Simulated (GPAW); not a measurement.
# How CdTe absorbs and reflects light

Wanted: where CdTe starts to absorb, how strongly, and its refractive index. The cell comes from an older database entry, whose edges can differ from later determinations, mostly by under a per cent.

Main program and level: GPAW 26.7.0; DFT, LDA, plane-wave PAW (GPAW data sets), scalar-relativistic, RPA, optical limit.

Report form: the programs' logs are mostly left out.

The database entry behind the starting cell differs from later determinations by our own check (an axis about 1.1 % short against later determinations), so it need not match the best structure at ambient conditions.

### Step 1. Set-up

The structure is cubic, space group F-43m (No. 216). Conventional cell: a = 6.410 Å, b = 6.410 Å, c = 6.410 Å, α = 90.00°, β = 90.00°, γ = 90.00°. Nearest to Te lie 4 Cd at 2.78 Å. Nearest to Cd lie 4 Te at 2.78 Å. Farther neighbours and most contacts between anions are not listed.

### Step 2. Ground state

First the ground state: is it a metal or has it a gap?

This step: DFT, LDA, plane-wave PAW (GPAW data sets), scalar-relativistic, ground state (GPAW 26.7.0).

Input file gs.py:

```python
from ase import Atoms
from ase.dft.bandgap import bandgap
from gpaw import GPAW, PW, FermiDirac

atoms = Atoms(['Te', 'Cd'],
              cell=[[0.000000000000, 3.205000000000, 3.205000000000],
                    [3.205000000000, 0.000000000000, 3.205000000000],
                    [3.205000000000, 3.205000000000, 0.000000000000]],
              scaled_positions=[[0.750000000000, 0.750000000000, 0.750000000000],
                                [0.000000000000, 0.000000000000, 0.000000000000]],
              pbc=[True, True, True])
atoms.calc = GPAW(mode=PW(450), xc='LDA', kpts={'size': (6, 6, 6), 'gamma': True},
                  occupations=FermiDirac(0.05), maxiter=150, txt='gs.txt')
print('energy (eV)', atoms.get_potential_energy())
print('Fermi level (eV)', atoms.calc.get_fermi_level())
print('valence electrons', atoms.calc.get_number_of_electrons())
print('gap (eV)', bandgap(atoms.calc, output=None)[0])
print('direct gap (eV)', bandgap(atoms.calc, direct=True, output=None)[0])
atoms.calc.write('gs.gpw')
```

Launch:

```console
OMP_NUM_THREADS=1 python gs.py
```

Run time: 5.2 s. Hardware: 1 thread of Arm Neoverse V2, shared host; peak memory 0.14 GiB.

This step gave:

```
energy                 : -6.297 eV
Fermi energy           : 4.110 eV
gap on the k-mesh      : 0.6080 eV
direct gap on the mesh : 0.6080 eV
electrons              : 18
```

There is a gap, 0.61 eV on this mesh (points off the mesh can give less), so no carriers' term is needed.

### Step 3. Bands for the response

The response needs many more empty bands than the density does.

This step: DFT, LDA, plane-wave PAW (GPAW data sets), scalar-relativistic, bands at fixed density (GPAW 26.7.0).

Input file nscf.py:

```python
from ase.dft.bandgap import bandgap
from gpaw import GPAW, FermiDirac

calc = GPAW('gs.gpw').fixed_density(kpts={'size': (12, 12, 12), 'gamma': True}, nbands=48, convergence={'bands': 42},
                                    occupations=FermiDirac(0.001), txt='nscf.txt')
print('gap (eV)', bandgap(calc, output=None)[0])
print('direct gap (eV)', bandgap(calc, direct=True, output=None)[0])
print('top band over the Fermi level (eV)', min(calc.get_eigenvalues(kpt=k)[41] for k in range(len(calc.get_ibz_k_points()))) - calc.get_fermi_level())
calc.write('full.gpw', mode='all')
```

Launch:

```console
OMP_NUM_THREADS=1 python nscf.py
```

It took 2.1 min on 1 thread; peak memory 0.25 GiB.

### Step 4. Dielectric function, RPA

Transitions between filled and empty bands, summed over the zone, give the optical response, so mesh, band count and broadening shape it.

The induced potential is part of this response.

This step: DFT, LDA, plane-wave PAW (GPAW data sets), scalar-relativistic, RPA, optical limit (GPAW 26.7.0).

Input file df.py:

```python
from gpaw.response.df import DielectricFunction

df = DielectricFunction('full.gpw', frequencies={'type': 'nonlinear', 'domega0': 0.03, 'omega2': 8},
                        ecut=50,
                        eta=0.15,
                        nbands=42,
                        txt='df.txt')
for direction in ['x']:
    df.get_dielectric_function(xc='RPA', direction=direction, filename=f'df_{direction}.csv')
```

Launch:

```console
OMP_NUM_THREADS=1 python df.py
```

Run time: 15 s. Hardware: 1 thread; peak memory 0.3 GiB.

Read-outs, printed or worked out from the files:

| Item | Value |
| --- | --- |
| electronic dielectric constant ε∞, mean over x, y and z (by symmetry where fewer were run) | 9.562 |
| centre of weight of the strongest loss peak in the window | 14.13 eV |

Some rows of df_x.csv (energy; Re and Im without local fields; Re and Im with them):

```text
0.000000, 10.546850, 0.000000, 9.562159, 0.000000
0.651243, 9.467431, 2.552569, 8.448215, 2.542378
1.347938, 9.809014, 2.867804, 8.676562, 2.788191
2.095014, 11.477913, 3.685953, 10.040137, 3.375075
2.898142, 8.973765, 9.058669, 7.778991, 8.104604
3.763875, 7.447712, 7.722986, 5.697764, 6.432543
4.699832, 1.109335, 12.500552, 1.671919, 10.088840
5.714917, -0.280622, 8.421309, 0.468421, 6.004761
6.819608, -2.933763, 4.450143, -1.817826, 4.126908
8.026317, -1.888223, 2.004391, -1.486483, 1.982298
9.349861, -1.119448, 1.386657, -0.739666, 1.389910
10.808071, -0.494544, 0.950263, -0.241528, 0.924013
12.422601, -0.019672, 0.661013, 0.070748, 0.637076
14.220012, -0.050587, 0.544764, 0.153675, 0.591476
16.233242, 0.267642, 0.425479, 0.360514, 0.472983
18.503643, 0.450323, 0.335237, 0.551392, 0.374176
21.083856, 0.487930, 0.243229, 0.584368, 0.304338
24.041937, 0.598664, 0.211249, 0.655082, 0.247368
27.467452, 0.673701, 0.173734, 0.700647, 0.231388
```

The Im ε, E ∥ x has structure finer than the step of the table below, so its rows give means over 1 eV, whole bins alone (the curve runs from 0 to 29.9 eV). Peaks (eV: height): 0.6: 2.69, 3.0: 8.28, 4.4: 13.2, 6.0: 7.01.

Sum at mesh points, not converged in k; values under the direct gap are tails of Lorentzian lines. Im ε, E ∥ x against photon energy; means over each step:

photon energy (eV), Im ε, E ∥ x and a bar:
```
        1        1.9 ######
        2        3.8 #############
        3        6.9 #########################
        4        8.3 ##############################
        5        8.2 ##############################
        6        6.0 ######################
        7        3.7 #############
        8        2.3 ########
        9        1.4 #####
       10        1.1 ###
       11        1.0 ###
       12        0.7 ##
       13        0.7 ##
       14        0.6 ##
       15        0.5 #
       16        0.4 #
       17        0.4 #
       18        0.4 #
       19        0.4 #
       20        0.4 #
       21        0.3 
       22        0.3 
       23        0.3 
       24        0.2 
       25        0.2 
       26        0.2 
       27        0.2 
       28        0.2 
       29        0.2
```

Sum at mesh points, not converged in k. Reflectivity at normal incidence, E ∥ x against photon energy; read off at these points:

```tsv
photon energy (eV)	reflectivity at normal incidence, E ∥ x (%)
0.0	26.1
1.0	25.2
2.0	28.0
3.0	32.5
4.0	29.0
4.5	43.1
5.0	46.4
6.0	38.9
6.4	43.7
7.0	41.5
8.0	43.2
8.5	43.2
9.0	34.6
10.0	34.8
11.0	21.9
12.0	21.4
13.0	13.9
14.0	12.1
15.0	10.6
16.0	5.92
17.0	5.15
18.0	3.05
19.0	2.97
20.0	3.16
21.0	2.65
22.0	2.15
23.0	2.04
24.0	1.62
25.0	1.51
26.0	1.19
27.0	1.27
28.0	1.28
29.0	1.17
```

The Im ε, E ∥ x has structure finer than the step of the table below, so its rows give means over 1 eV, whole bins alone (the curve runs from 0 to 29.9 eV). Peaks (eV: height): without local fields 2.9: 9.18, 4.4: 16.8, 5.9: 8.87; with local fields 0.6: 2.69, 3.0: 8.28, 4.4: 13.2, 6.0: 7.01.

Sum at mesh points, not converged in k; values under the direct gap are tails of Lorentzian lines. The Im ε, E ∥ x by photon energy; means over each step:

```tsv
photon energy (eV)	without local fields	with local fields
1	1.92	1.87
2	4.14	3.81
3	7.66	6.89
4	10.5	8.28
5	9.77	8.24
6	7.36	5.99
7	3.95	3.70
8	2.21	2.30
9	1.48	1.45
10	1.10	1.09
11	0.944	0.950
12	0.689	0.734
13	0.725	0.683
14	0.628	0.609
15	0.436	0.465
16	0.440	0.447
17	0.365	0.366
18	0.345	0.359
19	0.345	0.370
20	0.330	0.363
21	0.257	0.317
22	0.239	0.298
23	0.228	0.271
24	0.209	0.247
25	0.187	0.243
26	0.165	0.225
27	0.167	0.235
28	0.158	0.220
29	0.144	0.186
```

Sum at mesh points, not converged in k; values under the direct gap are tails of Lorentzian lines. Table of loss function −Im 1/ε at q → 0, E ∥ x by energy loss; read off at these points:

energy loss (eV), loss function −Im 1/ε at q → 0, E ∥ x and a bar:
```
      0.0       0.00 
      1.0       0.01 
      2.0       0.03 #
      3.0       0.08 #
      4.0       0.08 #
      5.0       0.11 ##
      6.0       0.14 ##
      7.0       0.22 ####
      8.0       0.31 #####
      9.0       0.52 #########
     10.0       0.72 ############
     11.0       1.03 ##################
     12.0       1.39 ########################
     12.4       1.55 ###########################
     13.0       1.45 #########################
     14.0       1.46 #########################
     15.0       1.67 #############################
     15.1       1.73 ##############################
     16.0       1.15 ####################
     16.3       1.35 #######################
     17.0       1.14 ####################
     18.0       0.81 ##############
     19.0       0.79 ##############
     20.0       0.82 ##############
     21.0       0.72 #############
     22.0       0.63 ###########
     23.0       0.59 ##########
     24.0       0.51 #########
     25.0       0.49 #########
     26.0       0.41 #######
     27.0       0.43 #######
     28.0       0.42 #######
     29.0       0.36 ######
```

From ε follow the optical constants at some laser and lamp lines:

```tsv
wavelength (nm)	n	k	R (%)	1/α
1550	2.85	0.231	23.4	536 nm
633	3.15	0.496	27.9	102 nm
532	3.37	0.935	32.5	45 nm
450	3.15	1.053	31.3	34 nm
365	2.64	1.204	28.2	24 nm
308	2.80	1.165	29.1	21 nm
193	1.25	1.959	43.8	7.8 nm
```

Below the direct gap, k and the depth come from the tails of the Lorentzian lines, not from transitions.

Rows near the edge hang on the gap, which this functional as a rule makes too small, and phonon-assisted absorption is left out.

### Step 5. What came out

```
electronic dielectric constant ε∞, mean over x, y and z (by symmetry where fewer were run) (RPA) : 9.56
centre of weight of the strongest loss peak in the window, first axis                            : 14.1 eV
```

In words: At this level (LDA, RPA) CdTe has ε∞ = 9.56 and n = 2.85 at 1550 nm. On the mesh the gap is 0.61 eV and the least direct gap 0.61 eV. Local fields change the static value along x from 10.55 to 9.56 (-9 %). Excitons and phonon-assisted transitions are missing; LDA gaps are as a rule too small, which pulls the onset down and ε∞ up. Spin-orbit coupling is left out although heavy atoms are present. The curves end at 30 eV, about where the summed bands run out. In this version of GPAW the matrix elements of the optical limit are incomplete, which can lower ε − 1 by up to a tenth where first-row anions or d states rule, and shift it by more in d metals. The sum runs over mesh points 0.14 Å⁻¹ apart with no interpolation, so peaks are partly noise of the mesh; over so small a direct gap single mesh points weigh heavily, so ε∞, n and their changes from run to run can be far off.

[Machine, clock and banner lines and Python warnings are left out of the logs.]

[Logs are printed without paths, hosts, clocks, repeated set-up lines and the standing remarks that a program may print on its own settings, such as how far it seeks lower states.]

[Hosts, paths, dates, database ids (printed as entryN), source tags and the programs' standing remarks are cut or masked in the printed files.]
